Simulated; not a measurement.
# Optical spectrum of Bi2Te2PbS2 (Aleksite 7 layer), level by level, part 2 of 2

Settings are changed, step by step, from a base run on Bi2Te2PbS2 (Aleksite 7 layer). The cell comes from an older database entry, whose edges can differ from later determinations, mostly by under a per cent.

DFT, PBE, plane-wave PAW, default files, scalar-relativistic, independent-particle optical response without local fields.

So far, electronic dielectric constant ε∞, mean over x, y and z (by symmetry where fewer were run): step 2 (spectrum) 21.8.

## 5. Spin-orbit coupling

Spin-orbit coupling splits p, d and f bands, most on heavy atoms, and doubles the states to solve for.

This step: DFT, PBE, plane-wave PAW, default files, with spin-orbit coupling, independent-particle optical response without local fields.

input.yaml

```yaml
crystal:
  lattice:
    - [2.13505, 1.2326716922, 13.4709566667]
    - [-2.13505, 1.2326716922, 13.4709566667]
    - [0.0, -2.4653433845, 13.4709566667]
  atoms:
    - { symbol: Bi, position: [0.41861, 0.41861, 0.41861] }
    - { symbol: Bi, position: [0.58139, 0.58139, 0.58139] }
    - { symbol: Pb, position: [0.0, 0.0, 0.0] }
    - { symbol: Te, position: [0.12934, 0.12934, 0.12934] }
    - { symbol: Te, position: [0.87066, 0.87066, 0.87066] }
    - { symbol: S, position: [0.70866, 0.70866, 0.70866] }
    - { symbol: S, position: [0.29134, 0.29134, 0.29134] }
kpoints:
  mp_grid: { grid: [6, 6, 6] }
scf:
  occupations: { method: fixed }
hamiltonian:
  xc: pbe
  pseudopotentials: { kind: paw_fr }
magnetization:
  noncollinear: true
  spin_orbit: true
output:
  optics:
    e_range: [0, 14]
    de: 0.05
    sigma: 0.1
    nscf_kmesh: { grid: [6, 6, 6] }
    bands: { spectra_wanted_up_to: 14 }
```

Command:

```bash
$ dft run input.yaml --threads 4 --pin off --max-ram 8192MiB --backend cpu --events-out ev --progress --plain --runs-dir out
```

Numbers of over 12 decimals in the logs are rounded to 6 here.

The log of the run:

```text
basis.fft_grid_basis auto: the FFT boxes are laid along the combinations [[1, 0, -1], [0, 1, -1], [0, 0, 1]] of the cell's own vectors, 4.270, 4.270 and 13.695 Å long. The dense box has 30×30×96 points. Along the cell's own vectors, as sized, it would have 96×96×96, 10.24 times as many. Of the 12 symmetry operations that the crystal satisfies within crystal.symmetry.tolerance (time reversal apart; of a slab, those th [...]
Engine: dft, aarch64-unknown-linux-gnu
Pseudopotentials: kind: paw_fr
Pseudopotential: Bi, paw_fr, valence charge 15, recommended cutoff 420 eV (normal), Bi.paw#standard-fr
Pseudopotential: Pb, paw_fr, valence charge 14, recommended cutoff 420 eV (normal), Pb.paw#standard-fr
Pseudopotential: Te, paw_fr, valence charge 16, recommended cutoff 420 eV (normal), Te.paw#standard-fr
Pseudopotential: S, paw_fr, valence charge 6, recommended cutoff 420 eV (normal), S.paw#standard-fr
Functional definition: PBE
  parameter kappa = 0.804
  parameter beta = 0.066725
  exchange = pbe_x(kappa = kappa, mu = beta*pi^2/3)
  correlation = pbe_c(beta = beta)
non-collinear run that drives no moment, with spin-orbit: no starting moment large enough to seed its density (crystal.atoms[].spin), no starting occupations that ask for one, no magnetisation constraint and no magnetic field, so the semilocal B_xc is pinned to zero
Crystal: 7 atoms, lattice volume = 212.718 Å³
Basis set: ecut = 420 eV, 4143 PW (Γ), FFT grids on a1−a3, a2−a3, a3
Bands: 106, of which v1, the nominal top of the filled ones, is band 88 counted from 1 (87 counted from 0)
Symmetry: 12 space group operations + 12 with time reversal
Magnetic group: BNS 166.98 (UNI 1328), of the structure as read, at distance tolerance 6.0e-5 Å
k-points: 32 of 216
Projection manifold: j_resolved (fully-relativistic pseudo-atomic orbitals)
Non-local potential: Bi, projectors of the file, l = 0: 2, l = 1: 4, l = 2: 4, l = 3: 4
Non-local potential: Pb, projectors of the file, l = 0: 2, l = 1: 4, l = 2: 4, l = 3: 4
Non-local potential: Te, projectors of the file, l = 0: 2, l = 1: 4, l = 2: 4, l = 3: 4
Non-local potential: S, projectors of the file, l = 0: 2, l = 1: 4, l = 2: 4
PAW form: soft (Blöchl's): semilocal exchange-correlation on the pseudo side does not see the compensation charge
PAW one-centre angular grid: Bi, 590 points (default); XC on 96 Gauss nodes
PAW one-centre angular grid: Pb, 590 points (default); XC on 96 Gauss nodes
PAW one-centre angular grid: Te, 590 points (default); XC on 64 Gauss nodes
PAW one-centre angular grid: S, 110 points (default); XC on 64 Gauss nodes
Initial density: superposition of atomic densities (chi_scale 0.1, normalization cell, long waves 71 % of neutral atoms (reshape's long-wave potential 1.71 eV rms, cloud 2.94 Å wide))
Initial wavefunctions: pseudopotential atomic-orbital guess
Functional: x = pbe(κ = 0.804, μ = 0.219515), c = pbe(β = 0.066725)
[...]
SCF iter   3: F=—  HF=-52593.416103 eV  |F-HF|=—  |Δ(HF+E_count)|=   1.94e-1  Δρ=1.02e-2  dr2=4.36e-1  dr2_m=0.00e0 (ungated)  ethr=1.41e-3  |M|=0.00e0 ∫|m|=0.00e0 μB  |m|>n=0.0e0 m-floor=0.0e0 τ_xc=0.0e0  β_m=0.50  ⟨swp⟩=2.0  Hψ=2014  notcnv=0  defer=448
SCF iter   4: F=—  HF=-52593.343514 eV  |F-HF|=—  |Δ(HF+E_count)|=   7.26e-2  Δρ=3.35e-3  dr2=2.17e-2  dr2_m=0.00e0 (ungated)  ethr=4.96e-4  |M|=0.00e0 ∫|m|=0.00e0 μB  |m|>n=0.0e0 m-floor=0.0e0 τ_xc=0.0e0  β_m=0.74  ⟨swp⟩=3.2  Hψ=2108  notcnv=0  defer=448
SCF iter   5: F=—  HF=-52593.349324 eV  |F-HF|=—  |Δ(HF+E_count)|=   5.81e-3  Δρ=7.58e-4  dr2=2.52e-3  dr2_m=0.00e0 (ungated)  ethr=2.46e-5  |M|=0.00e0 ∫|m|=0.00e0 μB  |m|>n=0.0e0 m-floor=0.0e0 τ_xc=0.0e0  β_m=0.83  ⟨swp⟩=2.6  Hψ=2631  notcnv=0  defer=448
SCF iter   6: F=—  HF=-52593.349643 eV  |F-HF|=—  |Δ(HF+E_count)|=   3.19e-4  Δρ=1.90e-4  dr2=1.21e-4  dr2_m=0.00e0 (ungated)  ethr=2.87e-6  |M|=0.00e0 ∫|m|=0.00e0 μB  |m|>n=0.0e0 m-floor=0.0e0 τ_xc=0.0e0  β_m=0.83  ⟨swp⟩=2.0  Hψ=2155  notcnv=0  defer=448
SCF iter   7: F=—  HF=-52593.349712 eV  |F-HF|=—  |Δ(HF+E_count)|=   6.84e-5  Δρ=6.99e-5  dr2=2.15e-5  dr2_m=0.00e0 (ungated)  ethr=1.37e-7  |M|=0.00e0 ∫|m|=0.00e0 μB  |m|>n=0.0e0 m-floor=0.0e0 τ_xc=0.0e0  β_m=0.92  ⟨swp⟩=2.0  Hψ=2074  notcnv=0  defer=448
SCF iter   8: F=—  HF=-52593.349723 eV  |F-HF|=—  |Δ(HF+E_count)|=   1.17e-5  Δρ=2.07e-5  dr2=2.33e-6  dr2_m=0.00e0 (ungated)  ethr=2.44e-8  |M|=0.00e0 ∫|m|=0.00e0 μB  |m|>n=0.0e0 m-floor=0.0e0 τ_xc=0.0e0  β_m=0.91  ⟨swp⟩=2.0  Hψ=2079  notcnv=0  defer=446
SCF iter   9: F=—  HF=-52593.349575 eV  |F-HF|=—  |Δ(HF+E_count)|=   1.48e-4  Δρ=5.58e-6  dr2=7.61e-8  dr2_m=0.00e0 (ungated)  ethr=2.65e-9  |M|=0.00e0 ∫|m|=0.00e0 μB  |m|>n=0.0e0 m-floor=0.0e0 τ_xc=0.0e0  β_m=0.96  ⟨swp⟩=2.3  Hψ=2368  notcnv=0  defer=422
SCF iter  10: F=—  HF=-52593.349576 eV  |F-HF|=—  |Δ(HF+E_count)|=   1.41e-7  Δρ=1.61e-6  dr2=9.95e-9  dr2_m=0.00e0 (ungated)  ethr=8.65e-11  |M|=0.00e0 ∫|m|=0.00e0 μB  |m|>n=0.0e0 m-floor=0.0e0 τ_xc=0.0e0  β_m=0.98  ⟨swp⟩=2.3  Hψ=2791  notcnv=0  defer=422
SCF iter  11: F=—  HF=-52593.349576 eV  |F-HF|=—  |Δ(HF+E_count)|=   1.38e-8  Δρ=4.66e-7  dr2=1.01e-9  dr2_m=0.00e0 (ungated)  ethr=1.13e-11  |M|=0.00e0 ∫|m|=0.00e0 μB  |m|>n=0.0e0 m-floor=0.0e0 τ_xc=0.0e0  β_m=0.99  ⟨swp⟩=2.9  Hψ=2840  notcnv=0  defer=422
SCF iter  12: F=—  HF=-52593.349576 eV  |F-HF|=—  |Δ(HF+E_count)|=   1.20e-9  Δρ=1.74e-7  dr2=1.34e-10  dr2_m=0.00e0 (ungated)  ethr=1.15e-12  |M|=0.00e0 ∫|m|=0.00e0 μB  |m|>n=0.0e0 m-floor=0.0e0 τ_xc=0.0e0  β_m=0.99  ⟨swp⟩=2.0  Hψ=2907  notcnv=0  defer=422
SCF iter  13: F=—  HF=-52593.349576 eV  |F-HF|=—  |Δ(HF+E_count)|=  1.09e-10  Δρ=1.14e-7  dr2=3.52e-10  dr2_m=0.00e0 (ungated)  ethr=1.00e-12  |M|=0.00e0 ∫|m|=0.00e0 μB  |m|>n=0.0e0 m-floor=0.0e0 τ_xc=0.0e0  β_m=0.82  ⟨swp⟩=2.0  Hψ=1704  notcnv=0  defer=422  recentre
SCF iter  14: F=—  HF=-52593.349576 eV  |F-HF|=—  |Δ(HF+E_count)|=    0.00e0  Δρ=3.92e-8  dr2=1.66e-11  dr2_m=0.00e0 (ungated)  ethr=1.00e-12  |M|=0.00e0 ∫|m|=0.00e0 μB  |m|>n=0.0e0 m-floor=0.0e0 τ_xc=0.0e0  β_m=0.79  ⟨swp⟩=2.0  Hψ=1627  notcnv=0  defer=422
SCF iter  15: F=-52593.349576 eV  HF=-52593.349576 eV  |F-HF|=3.64e-11  |Δ(HF+E_count)|=  2.18e-11  Δρ=1.04e-8  dr2=3.03e-13  dr2_m=0.00e0 (ungated)  ethr=1.00e-12  |M|=0.00e0 ∫|m|=0.00e0 μB  |m|>n=0.0e0 m-floor=0.0e0 τ_xc=0.0e0  ⟨swp⟩=12.4  Hψ=7862  notcnv=0
SCF 1 converged in 15 iterations: F = -52593.349576 eV  dr2 = 3.03e-13
[...]
NSCF: frozen V_eff on 32 k-points
```

Run time: 14 min. Hardware: 4 threads of Arm Neoverse V2, shared host; peak memory 5 GiB.

The run was cut off at the time limit after its SCF cycle had converged; no result of it is taken.

## 6. The ladder

Missteps, static runs and runs along another axis are left out of this table.

Times are for 4 threads of Arm Neoverse V2, shared host. Results by setting:

| no. | run | least direct gap on the mesh (eV) | electronic dielectric constant ε∞, mean over x, y and z (by symmetry where fewer were run) | absorption onset, first axis (α over 10⁴ cm⁻¹, or the direct gap if that lies higher) (eV) | main peak of Im epsilon, first axis (eV) | time | memory (GiB) |
| --- | --- | --- | --- | --- | --- | --- | --- |
| 1 | spectrum | 0.3348 | 21.76 | 0.8661 | 2.386 | 3 min | 2.4 |
| 2 | functional LDA | 0.2324 | 24.06 | 0.7711 | 2.290 | 5.8 min | 2.5 |
| 3 | functional r2SCAN | 0.5769 | 18.06 | 1.097 | 2.637 | 3.8 min | 2.9 |

## 7. Outcome

```yaml
electronic_dielectric_constant_eps_infinity_mean_over_x_y_and_z_by_symmetry_where_fewer_were_run_independent_particles: 21.8
absorption_onset_first_axis_alpha_over_1e4_cm_minus1_or_the_direct_gap_if_that_lies_higher: 0.866 eV
main_peak_of_im_epsilon_first_axis: 2.39 eV
photocurrent_from_vertical_transitions_in_a_film_500_nm_thick_on_a_perfect_mirror_two_passes_am1p5g_no_front_reflection_all_carriers_collected: 55.7 mA/cm²
```

ε∞ moves most in “functional r2SCAN” (-17 %) and “functional LDA” (+11 %). The absorption coefficient passes 10⁴ cm⁻¹ only at 0.87 eV, 0.53 eV above the least direct gap: the lowest transitions are weak or forbidden for this polarisation, or few states take part. Across the runs of step 6 the least direct gap on the mesh runs from 0.232 eV (functional LDA) to 0.577 eV (functional r2SCAN), while the wall time spans a factor of 2.0. Excitons and phonon-assisted transitions are missing, and so are local fields; PBE gaps are as a rule too small, which pulls the onset down and ε∞ up, while the missing spin-orbit coupling works the other way with such heavy atoms. In the base run ε includes the program's bounded estimate of what the bands above those summed add. Spin-orbit coupling is left out of the base run although heavy atoms are present. Besides steps told in other documents, this task had 1 step that ran out of time; those not told in a step above aren't shown.

[Logs are printed without paths, hosts, clocks, repeated set-up lines and the standing remarks that a program may print on its own settings, such as how far it seeks lower states.]

[Hosts, paths, dates, database ids (printed as entryN), source tags and the programs' standing remarks are cut or masked in the printed files.]
